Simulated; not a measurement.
## NiI2 (model structure): what the settings do to the optical spectrum

Aim: to see which settings the spectrum of NiI2 (model structure) depends on, and what each costs. The cell was made here by substitution or stacking, whether or not such a phase is known.

Main program and level: unnamed code; DFT, PBE+U, plane-wave PAW, default files, scalar-relativistic, independent-particle optical response without local fields.

Report form: the programs' logs are mostly left out.

## 1. The starting structure

The cell holds 3 atoms: 2 I and 1 Ni. Cell: a = 3.989 Å, b = 3.989 Å, c = 30.429 Å, α = 90.0°, β = 90.0°, γ = 120.0°. All Mg replaced by Ni in a single layer of MgI2. Vacuum lies along c. The height across the vacuum is the one that the program set for its solve, not the one typed.

## 2. Relaxation

Spectra hang on bond lengths, so the cell is first brought to its minimum.

This step: DFT, PBE+U, plane-wave PAW, default files, scalar-relativistic, relaxation.

The input, input.yaml:

```yaml
crystal:
  lattice:
    - [3.98882578, 0.0, 0.0]
    - [-1.99441289, 3.45442445, 0.0]
    - [0.0, 0.0, 19.44]
  atoms:
    - { symbol: I, position: [0.0, 0.0, 0.58524657] }
    - { symbol: I, position: [0.66666667, 0.33333333, 0.41475343] }
    - { symbol: Ni, position: [0.33333333, 0.66666667, 0.5], spin: 1.0 }
  periodic: [true, true, false]
magnetization:
  spin_polarized: true
kpoints:
  mp_grid: { grid: [8, 8, 1] }
scf:
  occupations: { method: fermi_dirac, width: 0.05 }
hamiltonian:
  xc: pbe
  pseudopotentials: { kind: paw }
  hubbard: [{ species: Ni, l: d, u_eff: 6.2 }]
output:
  forces: true
  stress: true
relax:
  f_tol: 0.02
  max_steps: 50
  cell: {}
```

Launch:

```bash
dft run input.yaml --threads 4 --pin off --max-ram 8192MiB --backend cpu --events-out ev --progress --plain --runs-dir out
```

Elapsed: 64 s, on 4 threads of Arm Neoverse V2, shared host; peak memory 1.6 GiB.

With the open boundary the program solves in a cell lengthened to 30.4 Å along the normal; volumes below are of that cell.

The steps of the relaxation:

| step | energy less that of the first step (eV) | largest force component (eV/Å) | volume (Å³) |
| --- | --- | --- | --- |
| 1 | 0.0000 | 0.4610 | 419.28 |
| 2 | 0.0032 | 0.5300 | 430.30 |
| 3 | -0.0407 | 0.0284 | 420.92 |
| 4 | -0.0414 | 0.0007 | 422.65 |
| 5 | -0.0415 | 0.0005 | 424.59 |
| 6* | -0.0417 | 0.0006 | 424.59 |
| 6* | -0.0417 | 0.0006 | 424.59 |

Relaxation steps marked * repeat the geometry before them on a plane-wave basis chosen anew for their cell, so energy and pressure can jump there. Relaxation step 2 was tried and not accepted.

| cell as run | before | after | change |
| --- | --- | --- | --- |
| a (Å) | 3.989 | 4.014 | +0.6 % |
| b (Å) | 3.989 | 4.014 | +0.6 % |

The atoms that moved most (Å, along periodic axes as changes of fractional coordinates times the final cell, across vacuum about the mean position):

| atom | dx | dy | dz | length |
| --- | --- | --- | --- | --- |
| I1 | 0.000 | 0.000 | -0.091 | 0.091 |
| I2 | 0.000 | 0.000 | 0.091 | 0.091 |

Final coordinates:

```cif
data_structure
_symmetry_space_group_name_H-M 'P 1'
_symmetry_Int_Tables_number 1
_cell_length_a 4.0140
_cell_length_b 4.0140
_cell_length_c 30.4288
_cell_angle_alpha 90.000
_cell_angle_beta 90.000
_cell_angle_gamma 120.000
_cell_volume 424.59
loop_
_atom_site_label
_atom_site_type_symbol
_atom_site_fract_x
_atom_site_fract_y
_atom_site_fract_z
_atom_site_occupancy
I1 I 0.00000 0.00000 0.37090 1
I2 I 0.66667 0.33333 0.26797 1
Ni3 Ni 0.33333 0.66667 0.31943 1
```

The relaxation ends with a largest force component of 6.0e-4 eV/Å.

## 3. Spectrum

With the density converged, the vertical transitions are summed over the zone.

This step: DFT, PBE+U, plane-wave PAW, default files, scalar-relativistic, independent-particle optical response without local fields.

input.yaml, the sections that differ from step 2:

```yaml
crystal:
  lattice:
    - [4.0140065035, 0.0, 0.0]
    - [-2.0070032518, 3.476231603, 0.0]
    - [0.0, 0.0, 18.13]
  atoms:
    - { symbol: I, position: [0.0, 0.0, 0.5863732635] }
    - { symbol: I, position: [0.6666666667, 0.3333333333, 0.4136267365] }
    - { symbol: Ni, position: [0.3333333333, 0.6666666667, 0.5], spin: 1.0 }
scf:
  occupations: { method: gaussian, width: 0.02 }
output:
  optics:
    e_range: [0, 10]
    de: 0.05
    sigma: 0.1
    nscf_kmesh: { grid: [15, 15, 1] }
    bands: { spectra_wanted_up_to: 10 }
# magnetization, kpoints, hamiltonian: as in step 2
# relax: removed
```

Run time: 75 s. Hardware: 4 threads; peak memory 1.6 GiB; 4.8 min of CPU time.

This step gave:

```
magnetization                                         : 2 μB
absolute magnetization                                : 2.059 μB
site moments                                          : 0.1393, 0.1393, 1.562 μB
static polarisability along x                         : 3.094 Å
onset (0.5 % absorbance, or the direct gap if higher) : 2.013 eV
strongest absorbance peak                             : 6.752 eV
peak absorbance                                       : 19.92 %
least direct gap on the mesh                          : 2.013 eV
bands summed                                          : 54
spectra valid up to                                   : 14.92 eV
program's estimate of the k-sum error in Im epsilon   : 0.08 %
electrons in the f-sum                                : 18.29
```

The absorbance of the free sheet, E ∥ x or y has structure finer than the step of the table below, so its rows give means over 0.5 eV, whole bins alone (the curve runs from 0 to 10 eV). Peaks (eV: height): 2.40: 5.34, 5.15: 15.8, 5.75: 15.3, 6.75: 19.9, 8.15: 14.9.

The absorbance of the free sheet, E ∥ x or y by photon energy; means over each step:

| photon energy (eV) | absorbance of the free sheet, E ∥ x or y (%) |
| --- | --- |
| 1.5 | 0 |
| 2.0 | 1.24 |
| 2.5 | 4.49 |
| 3.0 | 2.76 |
| 3.5 | 4.10 |
| 4.0 | 2.62 |
| 4.5 | 4.57 |
| 5.0 | 13.7 |
| 5.5 | 12.7 |
| 6.0 | 12.1 |
| 6.5 | 15.3 |
| 7.0 | 15.7 |
| 7.5 | 12.0 |
| 8.0 | 14.4 |
| 8.5 | 14.0 |
| 9.0 | 11.9 |
| 9.5 | 11.1 |

## 4. Open boundary along the normal

Images of the sheet along the normal can still act on each other, so their distance or their coupling is changed.

Changes to input.yaml since step 3:

```diff
@@ -9,2 +9,3 @@
     - { symbol: Ni, position: [0.3333333333, 0.6666666667, 0.5], spin: 1.0 }
+  periodic: [true, true, false]
 magnetization:
```

The job ended after 2.2 min (4 threads; peak memory 2.3 GiB).

Read-outs, printed or worked out from the files:

- absolute magnetization: 2.064 μB
- strongest absorbance peak: 6.753 eV
- peak absorbance: 20.13 %
- bands summed: 60
- spectra valid up to: 14.95 eV
- electrons in the f-sum: 18.22

The absorbance of the free sheet has structure finer than the step of the table below, so its rows give means over 0.25 eV, whole bins alone (the curve runs from 0 to 10 eV). Peaks (eV: height): base run 2.400: 5.34, 5.150: 15.8, 5.750: 15.3, 6.750: 19.9, 8.150: 14.9; open boundary along the normal 2.400: 5.34, 5.150: 15.8, 5.750: 15.2, 6.750: 20.1, 8.000: 14.6.

The runs together. Absorbance of the free sheet against photon energy; means over each step:

| photon energy (eV) | base run (%) | open boundary along the normal (%) |
| --- | --- | --- |
| 1.50 | 0 | 0 |
| 1.75 | 0.0161 | 0.0161 |
| 2.00 | 1.24 | 1.24 |
| 2.25 | 3.39 | 3.39 |
| 2.50 | 4.87 | 4.87 |
| 2.75 | 3.43 | 3.43 |
| 3.00 | 2.74 | 2.74 |
| 3.25 | 2.95 | 2.95 |
| 3.50 | 4.36 | 4.36 |
| 3.75 | 3.77 | 3.77 |
| 4.00 | 2.22 | 2.22 |
| 4.25 | 3.30 | 3.30 |
| 4.50 | 4.19 | 4.20 |
| 4.75 | 8.10 | 8.11 |
| 5.00 | 14.5 | 14.5 |
| 5.25 | 14.9 | 14.8 |
| 5.50 | 11.4 | 11.5 |
| 5.75 | 14.0 | 13.9 |
| 6.00 | 11.6 | 11.6 |
| 6.25 | 11.7 | 11.7 |
| 6.50 | 14.9 | 14.8 |
| 6.75 | 18.8 | 18.9 |
| 7.00 | 15.4 | 15.5 |
| 7.25 | 12.7 | 12.7 |
| 7.50 | 11.8 | 11.9 |
| 7.75 | 12.9 | 13.0 |
| 8.00 | 14.5 | 14.4 |
| 8.25 | 14.4 | 14.0 |
| 8.50 | 13.9 | 14.4 |
| 8.75 | 13.6 | 13.5 |
| 9.00 | 11.7 | 11.5 |
| 9.25 | 11.2 | 11.4 |
| 9.50 | 11.6 | 11.3 |
| 9.75 | 8.74 | 8.74 |

The static polarisability stays at 3.09 Å, the least direct gap stays at 2.01 eV, the onset stays at 2.01 eV and the strongest peak stays at 6.75 eV, at 1.7 times the base run's time.

## 5. Uniaxial strain, x +6.0 %

Deforming the cell changes overlaps and with them gaps and oscillator strengths.

input.yaml, the sections that differ from step 4:

```yaml
crystal:
  lattice:
    - [4.2548468937, 0.0, 0.0]
    - [-2.1274234469, 3.476231603, 0.0]
    - [0.0, 0.0, 18.13]
  atoms:
    - { symbol: I, position: [0.0, 0.0, 0.5863732635] }
    - { symbol: I, position: [0.6666666667, 0.3333333333, 0.4136267365] }
    - { symbol: Ni, position: [0.3333333333, 0.6666666667, 0.5], spin: 1.0 }
output:
  optics:
    e_range: [0, 10]
    de: 0.05
    sigma: 0.1
    nscf_kmesh: { grid: [14, 14, 1] }
    bands: { spectra_wanted_up_to: 10 }
# magnetization, kpoints, scf, hamiltonian: as in step 4
```

It took 2.6 min on 4 threads; peak memory 2.9 GiB; 9.5 min of CPU time.

Numbers from this step:

* absolute magnetization: 2.056 μB
* site moments: 0.1295, 0.1295, 1.593 μB
* static polarisability along x: 2.993 Å
* onset (0.5 % absorbance, or the direct gap if higher): 1.905 eV
* strongest absorbance peak: 6.542 eV
* peak absorbance: 18.01 %
* least direct gap on the mesh: 1.881 eV
* bands summed: 54
* spectra valid up to: 14.55 eV
* program's estimate of the k-sum error in Im epsilon: 0.07 %
* electrons in the f-sum: 18.04

The atoms keep their fractional positions in the strained cell; they aren't relaxed.

The static polarisability goes from 3.09 to 2.99 Å, the least direct gap goes from 2.01 to 1.88 eV, the onset goes from 2.01 to 1.90 eV and the strongest peak goes from 6.75 to 6.54 eV, at 2.1 times the base run's time.

## 6. Runs side by side

Times are for 4 threads of Arm Neoverse V2, shared host. The runs compared:

| no. | run | static polarisability along x (Å) | least direct gap on the mesh (eV) | onset (0.5 % absorbance, or the direct gap if higher) (eV) | strongest absorbance peak (eV) | time | memory (GiB) |
| --- | --- | --- | --- | --- | --- | --- | --- |
| 1 | spectrum | 3.094 | 2.013 | 2.013 | 6.752 | 75 s | 1.6 |
| 2 | open boundary along the normal | 3.094 | 2.013 | 2.013 | 6.753 | 2.2 min | 2.3 |
| 3 | uniaxial strain, x +6.0 % | 2.993 | 1.881 | 1.905 | 6.542 | 2.6 min | 2.9 |

## 7. What came out

```
static polarisability along x                         : 3.09 Å
onset (0.5 % absorbance, or the direct gap if higher) : 2.01 eV
strongest absorbance peak                             : 6.75 eV
peak absorbance                                       : 19.9 %
```

The static polarisability moves most in “uniaxial strain, x +6.0 %” (-3 %). It changes by under 1 % in “open boundary along the normal”. Lines 0.1 eV wide carry a tail of absorption under the direct gap, past the threshold already at 1.94 eV. Across the runs of step 6 the static polarisability along x runs from 2.99 Å (uniaxial strain, x +6.0 %) to 3.09 Å (spectrum), while the wall time spans a factor of 2.1. Excitons and phonon-assisted transitions are missing, and so are local fields. In the base run ε includes the program's bounded estimate of what the bands above those summed add. Spin-orbit coupling is left out although heavy atoms are present. The magnetic state comes from one start and need not be the lowest. In the base run the cell is 18.1 Å high, and the in-plane polarisability is (ε − 1) times that height over 4π; a run in another cell uses its own height. Besides steps told in other documents, this task had 1 step that ran out of time; those not told in a step above aren't shown.

[Logs are printed without paths, hosts, clocks, repeated set-up lines and the standing remarks that a program may print on its own settings, such as how far it seeks lower states.]

[Hosts, paths, dates, database ids (printed as entryN), source tags and the programs' standing remarks are cut or masked in the printed files.]
